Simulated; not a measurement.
GaSe (layers cut from the bulk crystal), computed twice by G0W0.

The cell holds 8 atoms: 4 Se and 4 Ga. Its edges and angles: a = 3.709 Å, b = 3.709 Å, c = 48.300 Å, α = 90.0°, β = 90.0°, γ = 120.0°. It derives from GaSe. Regions: layer 1, 4 atoms (2 Se and 2 Ga); layer 2, 4 atoms (2 Se and 2 Ga). Vacuum lies along c.

```xyz
8
Lattice="3.7091 0.0000 0.0000 -1.8546 3.2122 0.0000 0.0000 0.0000 48.3000" Properties=species:S:1:pos:R:3
Se    0.0000    0.0000   17.8832
Ga    0.0000    2.1415   19.0637
Ga    0.0000    2.1415   21.4785
Se    0.0000    0.0000   22.6568
Se    0.0000    2.1415   25.6429
Ga    0.0000    0.0000   26.8212
Ga    0.0000    0.0000   29.2361
Se    0.0000    2.1415   30.4168
```

The structure was relaxed with PBEsol-D3(BJ). The runs that relaxed it are not among those shown.

The first (start PBEsol, 6×6×1 mesh, 765 empty bands, screening to 70 eV, PAW set soft_1 files; 1 × NVIDIA H100 80GB HBM3 (shared by 6 runs) with 3 threads of AMD EPYC 7R13 (Zen 3), shared host) gave, on its mesh: starting gap 1.67 eV, G0W0 gap 2.60 eV, mean of 1 + 4πα/V (set by the cell height) 2.79, 70 s.

**Question.** The second changes empty bands from 765 to 306 and screening cutoff (eV) from 70.0 to 38. What does it give?

It gave: starting gap 1.67 eV, G0W0 gap 2.44 eV, mean of 1 + 4πα/V (set by the cell height) 2.84, 34 s. The G0W0 gap moves by −0.16 eV, +0.00 eV from the start and −0.16 eV from the correction.

Limits: not at the basis limit; coarse mesh for a sheet; no spin-orbit coupling.

[Paths, hosts, dates, memory and timing lines, banners, echoed tables and standing remarks are left out of the program output.]

[Logs are printed without paths, hosts, clocks, repeated set-up lines and the standing remarks that a program may print on its own settings, such as how far it seeks lower states.]

[Runs of the session that timed out or met a known fault of the program may be left out.]

[Cells called generated may have been cut or substituted from an entry of the Crystallography Open Database or the Materials Project.]

[Hosts, paths, dates, database ids (printed as entryN), source tags and the programs' standing remarks are cut or masked in the printed files.]
